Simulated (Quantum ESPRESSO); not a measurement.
**TlCl: valence-band photoemission**

Wanted: projected DOS of TlCl, weighted into photoemission and X-ray emission spectra, at several levels of theory.

Calculated with Quantum ESPRESSO 7.5; DFT, PBE, plane waves, ultrasoft GBRV pseudopotentials, scalar-relativistic, in the first sound run; inputs show where later runs differ.

This is a report of a sequence of runs, with most program output left out.

The database entry behind the starting cell differs from later determinations by our own check (0.1 to 0.3 % short, probably kX units), so it need not match the best structure at ambient conditions.

**1. The starting structure**

The structure is cubic, space group Pm-3m (No. 221). The conventional cell has a = 3.834 Å, b = 3.834 Å, c = 3.834 Å, α = 90.00°, β = 90.00°, γ = 90.00°. Tl has 8 Cl at 3.32 Å nearest. Cl has 8 Tl at 3.32 Å nearest. Farther neighbours and most contacts between anions are not listed.

**2. The base run: self-consistent run**

First the self-consistent run; potential, DOS and bands follow from it in later steps.

Contents of scf.in:

```
&control
  calculation = 'scf'
  prefix = 'pes'
  outdir = './tmp'
  pseudo_dir = './pp'
  tprnfor = .true.
  tstress = .true.
/
&system
  ibrav = 0
  nat = 2
  ntyp = 2
  ecutwfc = 40.0
  ecutrho = 200.0
  occupations = 'smearing'
  nbnd = 18
  smearing = 'fd'
  degauss = 0.00147
/
&electrons
  conv_thr = 1.2e-08
  mixing_beta = 0.5
  electron_maxstep = 120
/
ATOMIC_SPECIES
Tl 204.3800 tl_pbe_v1.2.uspp.F.UPF
Cl 35.4500 cl_pbe_v1.4.uspp.F.UPF
CELL_PARAMETERS angstrom
 3.834000000 0.000000000 0.000000000
 0.000000000 3.834000000 0.000000000
 0.000000000 0.000000000 3.834000000
ATOMIC_POSITIONS crystal
Tl 0.000000000 0.000000000 0.000000000
Cl 0.500000000 0.500000000 0.500000000
K_POINTS automatic
8 8 8 0 0 0
```

On the command line:

```bash
$ OMP_NUM_THREADS=1 mpirun -n 4 pw.x -nk 4 -in scf.in > scf.out
```

It took 4.9 s on 4 MPI ranks of Arm Neoverse V1, shared host; 19 s of CPU time.

This step gave:

```
free energy       : -2427.2369 eV
Fermi energy      : 7.018 eV
pressure          : 0.493 GPa
gap on the k-mesh : 2.083 eV
```

At this level the gap is 2.08 eV on the k-mesh of the self-consistent run, which can miss the band edges.

**3. The base run: levels for the DOS**

The levels for the density of states are solved on the fixed potential, without another SCF cycle.

nscf.in, as its differences from scf.in of step 2:

```diff
@@ -1,3 +1,3 @@
 &control
-  calculation = 'scf'
+  calculation = 'nscf'
   prefix = 'pes'
@@ -5,4 +5,3 @@
   pseudo_dir = './pp'
-  tprnfor = .true.
-  tstress = .true.
+  verbosity = 'high'
 /
@@ -23,2 +22,3 @@
   electron_maxstep = 120
+  diago_full_acc = .true.
 /
@@ -35,2 +35,2 @@
 K_POINTS automatic
-8 8 8 0 0 0
+12 12 12 0 0 0
```

On the command line:

```bash
$ OMP_NUM_THREADS=1 mpirun -n 4 pw.x -nk 4 -in nscf.in > nscf.out
```

Run time: 12 s. Hardware: 4 MPI ranks.

This step gave:

- Fermi energy: 6.905 eV

**4. Projected DOS and spectra**

projwfc.x splits the states by atom and shell, which the spectra need, since each shell has its own cross section.

Contents of projwfc.in:

```
&projwfc
  prefix = 'pes'
  outdir = './tmp'
  filpdos = 'pes'
  ngauss = 0
  degauss = 0.00735
  DeltaE = 0.05
  Emin = -21.09
  Emax = 18.91
/
```

On the command line:

```bash
$ OMP_NUM_THREADS=1 mpirun -n 4 projwfc.x -nk 4 -in projwfc.in > projwfc.out
```

The job ended after 1.2 s (4 MPI ranks).

This step gave:

| Property | Result |
| --- | --- |
| zero of energy | valence-band maximum |
| gap from the DOS mesh | 2.083 eV |
| share of occupied states in no projected shell | 0.0014 of the occupied states in the window |

The DOS has structure finer than the step of the table below, so its rows give means over 1 eV, whole bins alone (the curve runs from -14.1 to 12.9 eV). Peaks (eV: height): total -13.5: 6.41, -9.8: 40.6; Tl 5d -9.8: 40.4; Cl 3p -4.9: 0.574, -2.3: 2.46, -1.2: 3.85, -0.5: 1.75; Tl 6s -4.9: 1.7, -1.5: 0.409, -0.5: 0.579; Tl 6p 3.6: 1.59, 4.0: 1.57, 5.6: 1.27, 6.8: 2.3.

Table of DOS by E, zero at the valence-band maximum; means over each step; values in states/eV/cell:

```
E (eV)    total    Tl 5d    Cl 3p    Tl 6s    Tl 6p    Cl 3s
   -13     1.11   0.0137   3.4e-4  0.00154   0.0742     1.02
   -12        0        0        0        0        0        0
   -11        0        0        0        0        0        0
   -10     9.90     9.85   0.0189  0.00414  0.00659   0.0200
    -9   0.0987   0.0984   5.6e-5   1.7e-5   6.3e-5   1.4e-4
    -8        0        0        0        0        0        0
    -7        0        0        0        0        0        0
    -6  0.00554   6.0e-5  0.00177  0.00358   1.0e-4   1.8e-5
    -5     1.24  0.00555    0.296    0.789    0.112   0.0336
    -4    0.587  0.00197    0.151    0.341   0.0897  0.00366
    -3    0.584  0.00166    0.359    0.106    0.115  0.00157
    -2     2.56   0.0104     2.08    0.180    0.271   0.0110
    -1     2.61  0.00587     2.21    0.313   0.0647  0.00495
     0    0.413   3.7e-4    0.297    0.106  0.00659  0.00147
     1        0        0        0        0        0        0
     2   0.0334        0  0.00168   4.0e-4   0.0261  0.00451
     3    0.587   4.8e-4   0.0523   0.0114    0.475   0.0320
     4     1.67  0.00159    0.216   0.0416     1.29   0.0605
     5     1.12  0.00101    0.143   0.0283    0.893   0.0114
     6     1.02   8.6e-4   0.0751   0.0324    0.851  0.00756
     7     1.39   5.1e-4   0.0574   0.0228     1.21  0.00330
     8    0.264        0  0.00360  0.00101    0.167   1.1e-4
     9     1.07        0  0.00350   2.4e-4   0.0240   2.7e-4
    10    0.791        0  0.00335   1.3e-4   0.0125   3.2e-4
    11     1.16   5.5e-5  0.00435   3.1e-4   0.0136   7.2e-4
    12     2.35   1.0e-4  0.00740  0.00404   0.0381  0.00163
```

Sums over each group's atoms; a table of it gives point samples, which can step over narrow peaks. Table of DOS of the group by E, zero at the valence-band maximum; values in states/eV:

```csv
E (eV),Tl1: Tl 5d,Cl2: Cl 3p,Tl1: Tl 6s,Tl1: Tl 6p,Cl2: Cl 3s
-14,0,8.8e-6,4.4e-4,8.4e-4,0.00873
-13,0,0,0,1.4e-5,0.00367
-12,0,0,0,0,0
-11,0,0,0,0,0
-10,4.33,0.00790,0.00239,0.00276,0.00256
-9,0,0,0,0,0
-8,0,0,0,0,0
-7,0,0,0,0,0
-6,0,0,0,0,0
-5,0.00732,0.393,1.07,0.135,0.0521
-4,0.00171,0.137,0.312,0.0836,0.00261
-3,7.3e-4,0.180,0.100,0.0700,2.8e-4
-2,0.0103,1.91,0.205,0.253,0.0105
-1,0.00348,1.85,0.380,0.0487,0.00354
0,0,0.0333,0.0172,3.7e-4,4.9e-5
1,0,0,0,0,0
2,0,3.1e-5,0,0.00857,0.00169
3,5.1e-4,0.0505,0.00526,0.437,0.0329
4,0.00199,0.260,0.0372,1.49,0.0680
5,9.2e-4,0.161,0.0119,0.852,0.00100
6,0.00110,0.0836,0.0151,0.833,0.00408
7,6.4e-4,0.0727,0.0278,1.49,0.00341
8,0,2.2e-4,1.6e-5,0.0485,7.0e-6
9,0,0.00402,1.8e-4,0.0386,2.2e-4
10,0,0.00258,3.3e-5,0.00532,5.4e-5
11,4.6e-5,0.00367,7.4e-5,0.0170,8.2e-4
12,8.4e-5,0.00811,0.00362,0.0414,0.00137
```

This run's widths, added to any smearing of the DOS itself: Gaussian 0.35 eV, Lorentzian 0.2 eV plus 0.05 an eV of depth. Table of intensity by binding energy, zero at the valence-band maximum; values in % of the maximum within 13 eV:

```
binding energy (eV)  21.2 eV  40.8 eV  1486.7 eV  5950 eV  9251.7 eV
               -1.0     1.51    0.140      0.212    0.188      0.210
               -0.5     2.74    0.165      0.291    0.250      0.289
                0.0     9.72    0.249      0.709    0.594      0.767
                0.5     39.8    0.566       2.42     1.93       2.61
                1.0     71.4    0.916       3.77     2.23       2.77
                1.5     95.4     1.24       4.86     2.56       3.01
                2.0     69.1     1.04       3.72     2.20       2.62
                2.5     43.7    0.800       2.52     1.68       2.03
                3.0     15.6    0.509       1.28     1.20       1.56
                3.5     7.58    0.476       1.09     1.41       1.95
                4.0     8.45    0.568       1.44     2.05       2.91
                4.5     11.7    0.723       2.16     3.25       4.71
                5.0     12.5    0.864       2.52     3.78       5.47
                5.5     4.91    0.875       1.47     1.89       2.47
                6.0     1.60     1.03       1.22     1.32       1.48
                6.5    0.866     1.35       1.45     1.49       1.57
                7.0    0.584     1.86       1.94     1.96       2.01
                7.5    0.434     2.77       2.83     2.84       2.87
                8.0    0.341     4.54       4.60     4.60       4.63
                8.5    0.277     8.76       8.82     8.82       8.84
                9.0        -     22.8       22.8     22.8       22.9
                9.5        -     76.3       76.3     76.3       76.3
               10.0        -     79.7       79.8     79.8       79.8
               10.5        -     24.4       24.5     24.5       24.5
               11.0        -     9.19       9.37     9.35       9.38
               11.5        -     4.73       5.02     4.99       5.03
               12.0        -     2.91       3.43     3.37       3.45
               12.5        -     2.07       3.18     3.05       3.21
               13.0        -     1.83       4.85     4.50       4.92
               13.5        -     1.84       7.10     6.50       7.24
               14.0        -    0.965       3.29     3.03       3.37
```

Maxima picked by a test of local sharpness, so broad peaks and shoulders can be missing; peaks within 0.45 eV of a curve's cut are left out. Valence peaks, by row:

| photon energy (eV) | binding energy (eV) | height (% of the maximum within 13 eV) | main shell | its share (%) |
| --- | --- | --- | --- | --- |
| 21.2 | 4.828 | 13.65 | Cl 3p | 78.53 |
| 21.2 | 1.328 | 100 | Cl 3p | 98.42 |
| 40.8 | 9.778 | 100 | Tl 5d | 99.97 |
| 1487 | 13.48 | 7.175 | Cl 3s | 82.06 |
| 1487 | 9.778 | 100 | Tl 5d | 99.78 |
| 1487 | 1.378 | 5.025 | Cl 3p | 82.27 |
| 5950 | 13.48 | 6.568 | Cl 3s | 78.74 |
| 5950 | 9.778 | 100 | Tl 5d | 99.8 |
| 5950 | 4.828 | 4.046 | Tl 6s | 72.38 |
| 9252 | 13.48 | 7.316 | Cl 3s | 79.61 |
| 9252 | 9.778 | 100 | Tl 5d | 99.76 |
| 9252 | 4.828 | 5.907 | Tl 6s | 79.76 |

Shapes are the site's partial DOS without matrix elements, which overweights lines from ligand s bands. Intensity against emission energy less the core level's binding energy, zero at the valence-band maximum; read off at these points; values in % of the unpolarised maximum:

```csv
emission energy less the core level's binding energy (eV),Cl K-beta,"Cl L2,3"
-14.00,0.194,38.4
-13.50,0.254,98.5
-13.00,0.274,47.6
-12.50,0.300,15.7
-12.00,0.336,7.24
-11.50,0.388,4.14
-11.00,0.470,2.71
-10.50,0.626,2.05
-10.00,0.915,2.31
-9.50,0.958,2.05
-9.00,0.830,1.05
-8.50,0.857,0.756
-8.00,0.982,0.603
-7.50,1.19,0.505
-7.00,1.53,0.440
-6.50,2.13,0.404
-6.00,3.38,0.421
-5.50,6.65,0.714
-5.00,11.7,2.84
-4.50,12.4,1.73
-4.00,11.7,0.574
-3.50,13.8,0.316
-3.00,25.1,0.290
-2.50,51.3,0.654
-2.00,77.7,0.960
-1.50,98.3,0.660
-1.35,99.7,0.577
-1.00,79.8,0.409
-0.50,47.4,0.536
0.00,19.9,0.148
0.50,8.63,0.101
1.00,4.95,0.0895
```

Window up to 12.9 eV. Shell moments, by row:

```
element  shell  occupied states an atom  centre of occupied part (eV)  rms width of occupied part (eV)  centre up to the window's top (eV)  rms width up to the window's top (eV)
     Tl     5d                    9.993                        -9.753                           0.4149                              -9.746                                 0.5268
     Tl     6s                    1.854                        -3.499                            1.901                               -2.86                                  2.973
     Tl     6p                   0.8361                        -5.069                            4.456                               3.913                                  4.314
     Cl     3s                    1.874                        -13.15                            1.724                              -12.08                                  4.498
     Cl     3p                    5.417                        -1.833                            1.163                              -1.187                                  2.333
```

Recipe: projected DOS times atomic cross section and asymmetry factor (unpolarised light, 60° from the beam), occupied states only, a Lorentzian width of 0.2 eV growing by 0.05 eV per eV of binding energy, and a resolution of 0.35 eV. Curves are cut 10 eV under the photon energy, above any shell that the free atom's threshold puts out of reach, or at the lower edge of the window: 8.7 eV at 21.2 eV, 14.1 eV at 40.8 eV, 14.1 eV at 1486.7 eV, 14.1 eV at 5950 eV and 14.1 eV at 9251.7 eV. Matrix elements of the solid and inelastic losses aren't modelled, nor non-dipole terms, which matter above 3 keV.

How the area divides among the shells (%):

```csv
shell,21.2 eV,40.8 eV,1486.7 eV,5950 eV,9251.7 eV
Tl 5d,0.0,97.8,86.6,88.0,84.9
Tl 6s,2.4,0.1,2.2,5.0,7.8
Tl 6p,2.6,0.2,0.4,0.9,1.3
Cl 3s,0.0,0.6,5.3,4.7,5.1
Cl 3p,95.1,1.3,5.6,1.4,1.0
```

**5. The base run: bands**

The bands are solved at chosen points on the fixed potential.

bands.in, as its differences from nscf.in of step 3:

```diff
@@ -1,3 +1,3 @@
 &control
-  calculation = 'nscf'
+  calculation = 'bands'
   prefix = 'pes'
@@ -34,3 +34,12 @@
 Cl 0.500000000 0.500000000 0.500000000
-K_POINTS automatic
-12 12 12 0 0 0
+K_POINTS crystal
+92
+ 0.00000000 0.00000000 0.00000000 1
+ 0.00000000 0.03333333 0.00000000 1
+ 0.00000000 0.06666667 0.00000000 1
+ 0.00000000 0.10000000 0.00000000 1
+ 0.00000000 0.13333333 0.00000000 1
+ 0.00000000 0.16666667 0.00000000 1
+ ! [... 84 more points ...]
+ 0.50000000 0.50000000 0.03333333 1
+ 0.50000000 0.50000000 0.00000000 1
```

On the command line:

```bash
$ OMP_NUM_THREADS=1 mpirun -n 4 pw.x -nk 4 -in bands.in > bands.out
```

The job ended after 13 s (4 MPI ranks; 52 s of CPU time).

This step gave:

```
gap on the path              : 2.083 eV
least direct gap on the path : 2.083 eV
valence top on path          : 4.00e-4 eV
```

Electronic bands along the path, in eV, zero at the valence-band maximum; v1 is the highest filled band, c1 the lowest empty one:

```csv
point,v4,v3,v2,v1,c1,c2,c3
Γ,-4.56,-1.52,-1.52,-1.52,7.82,7.82,7.82
0.47 of the way,-4.98,-1.34,-1.34,-1.08,4.68,7.25,7.25
X,-5.45,-1.09,-1.09,0.00,2.08,6.56,6.56
0.53 of the way,-4.79,-2.30,-1.14,-1.07,3.62,5.38,7.36
M,-3.37,-2.98,-2.98,-1.05,4.89,4.89,8.42
0.47 of the way,-4.86,-2.36,-1.17,-0.51,4.01,5.52,7.29
Γ,-4.56,-1.52,-1.52,-1.52,7.82,7.82,7.82
0.47 of the way,-4.69,-1.94,-1.94,-0.52,5.07,5.07,5.31
R,-2.16,-2.01,-2.01,-2.01,2.54,2.54,2.54
0.53 of the way,-4.45,-2.15,-1.55,-1.17,3.71,4.23,6.55
X,-5.45,-1.09,-1.09,0.00,2.08,6.56,6.56
jump to R,-2.16,-2.01,-2.01,-2.01,2.54,2.54,2.54
0.47 of the way,-2.83,-2.50,-2.50,-1.62,3.56,3.56,4.57
M,-3.37,-2.98,-2.98,-1.05,4.89,4.89,8.42
```

At this level the gap is 2.08 eV on the path.

The path shows a direct gap of 2.08 eV (valence top at X, conduction bottom at X).

**6. With spin–orbit coupling: self-consistent run**

This step: DFT, PBE, plane waves, norm-conserving PseudoDojo pseudopotentials, with spin-orbit coupling (Quantum ESPRESSO 7.5).

Spin–orbit coupling splits and shifts levels of heavy atoms, so the bands are solved again with spinors.

scf.in, as its differences from that of step 2:

```diff
@@ -12,8 +12,10 @@
   ntyp = 2
-  ecutwfc = 40.0
-  ecutrho = 200.0
+  ecutwfc = 62.0
+  ecutrho = 248.0
   occupations = 'smearing'
-  nbnd = 18
+  nbnd = 36
   smearing = 'fd'
   degauss = 0.00147
+  noncolin = .true.
+  lspinorb = .true.
 /
@@ -25,4 +27,4 @@
 ATOMIC_SPECIES
-Tl 204.3800 tl_pbe_v1.2.uspp.F.UPF
-Cl 35.4500 cl_pbe_v1.4.uspp.F.UPF
+Tl 204.3800 Tl.upf
+Cl 35.4500 Cl.upf
 CELL_PARAMETERS angstrom
```

On the command line:

```bash
$ OMP_NUM_THREADS=1 mpirun -n 4 pw.x -nk 4 -in scf.in > scf.out
```

The job ended after 33 s (4 MPI ranks).

Numbers from this step:

- free energy: -2098.7506 eV
- Fermi energy: 5.887 eV
- pressure: 1.104 GPa
- gap on the k-mesh: 1.609 eV

The run ends at a pressure of 1.10 GPa.

**7. With spin–orbit coupling: levels for the DOS**

nscf.in, as its differences from that of step 3:

```diff
@@ -11,8 +11,10 @@
   ntyp = 2
-  ecutwfc = 40.0
-  ecutrho = 200.0
+  ecutwfc = 62.0
+  ecutrho = 248.0
   occupations = 'smearing'
-  nbnd = 18
+  nbnd = 36
   smearing = 'fd'
   degauss = 0.00147
+  noncolin = .true.
+  lspinorb = .true.
 /
@@ -25,4 +27,4 @@
 ATOMIC_SPECIES
-Tl 204.3800 tl_pbe_v1.2.uspp.F.UPF
-Cl 35.4500 cl_pbe_v1.4.uspp.F.UPF
+Tl 204.3800 Tl.upf
+Cl 35.4500 Cl.upf
 CELL_PARAMETERS angstrom
```

On the command line:

```bash
$ OMP_NUM_THREADS=1 mpirun -n 4 pw.x -nk 4 -in nscf.in > nscf.out
```

It took 78 s on 4 MPI ranks.

Numbers from this step:

```yaml
fermi_energy: 5.866 eV
```

**8. Projected DOS and spectra**

Contents of projwfc.in:

```
&projwfc
  prefix = 'pes'
  outdir = './tmp'
  filpdos = 'pes'
  ngauss = 0
  degauss = 0.00588
  DeltaE = 0.05
  Emin = -22.13
  Emax = 17.87
/
```

On the command line:

```bash
$ OMP_NUM_THREADS=1 mpirun -n 4 projwfc.x -nk 4 -in projwfc.in > projwfc.out
```

It took 1.6 s on 4 MPI ranks.

Numbers from this step:

```yaml
gap_from_the_dos_mesh: 1.609 eV
share_of_occupied_states_in_no_projected_shell: 0.0016 of the occupied states in the window
```

Side by side:

```
                  quantity  this run  base run  difference
gap from the DOS mesh (eV)     1.609     2.083      -0.474
```

One result that differs is the gap from the DOS mesh, 1.61 eV against 2.08 eV.

**9. With spin–orbit coupling: bands**

bands.in, as its differences from that of step 5:

```diff
@@ -11,8 +11,10 @@
   ntyp = 2
-  ecutwfc = 40.0
-  ecutrho = 200.0
+  ecutwfc = 62.0
+  ecutrho = 248.0
   occupations = 'smearing'
-  nbnd = 18
+  nbnd = 36
   smearing = 'fd'
   degauss = 0.00147
+  noncolin = .true.
+  lspinorb = .true.
 /
@@ -25,4 +27,4 @@
 ATOMIC_SPECIES
-Tl 204.3800 tl_pbe_v1.2.uspp.F.UPF
-Cl 35.4500 cl_pbe_v1.4.uspp.F.UPF
+Tl 204.3800 Tl.upf
+Cl 35.4500 Cl.upf
 CELL_PARAMETERS angstrom
```

On the command line:

```bash
$ OMP_NUM_THREADS=1 mpirun -n 4 pw.x -nk 4 -in bands.in > bands.out
```

Wall time 91 s (4 MPI ranks).

Numbers from this step:

```yaml
gap_on_the_path: 1.609 eV
least_direct_gap_on_the_path: 1.906 eV
valence_top_on_path: 1.00e-4 eV
```

The electronic bands at the labelled points (eV, zero at the valence-band maximum; v1 is the highest filled band, c1 the lowest empty one):

```
          point     v4     v3     v2     v1    c1    c2    c3    c4
              Γ  -1.48  -1.48  -1.48  -1.48  6.26  6.26  7.81  7.81
0.47 of the way  -1.30  -1.30  -1.08  -1.08  4.36  4.36  6.67  6.67
              X  -1.06  -1.06   0.00   0.00  1.91  1.91  5.93  5.93
0.53 of the way  -1.16  -1.16  -1.07  -1.07  3.37  3.37  5.28  5.28
              M  -2.97  -2.97  -1.07  -1.07  4.22  4.22  5.23  5.23
0.47 of the way  -1.19  -1.19  -0.52  -0.52  3.69  3.69  5.45  5.45
              Γ  -1.48  -1.48  -1.48  -1.48  6.26  6.26  7.81  7.81
0.47 of the way  -1.91  -1.91  -0.53  -0.53  4.11  4.11  5.44  5.44
              R  -2.01  -2.01  -2.01  -2.01  1.61  1.61  2.90  2.90
0.53 of the way  -1.57  -1.57  -1.17  -1.17  3.26  3.26  4.37  4.37
              X  -1.06  -1.06   0.00   0.00  1.91  1.91  5.93  5.93
      jump to R  -2.01  -2.01  -2.01  -2.01  1.61  1.61  2.90  2.90
0.47 of the way  -2.51  -2.51  -1.64  -1.64  2.83  2.83  3.89  3.89
              M  -2.97  -2.97  -1.07  -1.07  4.22  4.22  5.23  5.23
```

The two runs compared:

| quantity | this run | base run | difference |
| --- | --- | --- | --- |
| gap on the path (eV) | 1.609 | 2.0831 | -0.474 |
| least direct gap on the path (eV) | 1.906 | 2.0831 | -0.177 |

The two runs differ clearly in the gap on the path: 1.61 eV against 2.08 eV.

**10. With PBEsol: self-consistent run**

This step: DFT, PBEsol, plane waves, ultrasoft GBRV pseudopotentials, scalar-relativistic (Quantum ESPRESSO 7.5).

The run is repeated with PBEsol on the same cell, to see how much the levels hang on the functional.

scf.in, as its differences from that of step 6:

```diff
@@ -12,10 +12,8 @@
   ntyp = 2
-  ecutwfc = 62.0
-  ecutrho = 248.0
+  ecutwfc = 40.0
+  ecutrho = 200.0
   occupations = 'smearing'
-  nbnd = 36
+  nbnd = 18
   smearing = 'fd'
   degauss = 0.00147
-  noncolin = .true.
-  lspinorb = .true.
 /
@@ -27,4 +25,4 @@
 ATOMIC_SPECIES
-Tl 204.3800 Tl.upf
-Cl 35.4500 Cl.upf
+Tl 204.3800 tl_pbesol_v1.2.uspp.F.UPF
+Cl 35.4500 cl_pbesol_v1.4.uspp.F.UPF
 CELL_PARAMETERS angstrom
```

On the command line:

```bash
$ OMP_NUM_THREADS=1 mpirun -n 4 pw.x -nk 4 -in scf.in > scf.out
```

The job ended after 5 s (4 MPI ranks).

Numbers from this step:

| Quantity | Value |
| --- | --- |
| free energy | -2422.4734 eV |
| Fermi energy | 5.946 eV |
| pressure | -2.138 GPa |
| gap on the k-mesh | 1.941 eV |

At this level the gap is 1.94 eV on the k-mesh of the self-consistent run, which can miss the band edges.

**11. With PBEsol: levels for the DOS**

nscf.in, as its differences from that of step 7:

```diff
@@ -11,10 +11,8 @@
   ntyp = 2
-  ecutwfc = 62.0
-  ecutrho = 248.0
+  ecutwfc = 40.0
+  ecutrho = 200.0
   occupations = 'smearing'
-  nbnd = 36
+  nbnd = 18
   smearing = 'fd'
   degauss = 0.00147
-  noncolin = .true.
-  lspinorb = .true.
 /
@@ -27,4 +25,4 @@
 ATOMIC_SPECIES
-Tl 204.3800 Tl.upf
-Cl 35.4500 Cl.upf
+Tl 204.3800 tl_pbesol_v1.2.uspp.F.UPF
+Cl 35.4500 cl_pbesol_v1.4.uspp.F.UPF
 CELL_PARAMETERS angstrom
```

On the command line:

```bash
$ OMP_NUM_THREADS=1 mpirun -n 4 pw.x -nk 4 -in nscf.in > nscf.out
```

Run time: 12 s. Hardware: 4 MPI ranks.

Numbers from this step:

* Fermi energy: 6.773 eV

[end of part 1 of 2]

[Logs are printed without paths, hosts, clocks, repeated set-up lines and the standing remarks that a program may print on its own settings, such as how far it seeks lower states.]

[Hosts, paths, dates, database ids (printed as entryN), source tags and the programs' standing remarks are cut or masked in the printed files.]

[Maps of the electrostatic potential energy from the unnamed code leave out the sawtooth potential of an applied field or a dipole correction, so their vacuum need not be flat; work functions include it.]

[Peak lists hold at most the 14 tallest peaks of each spectrum; further lines can be left out.]
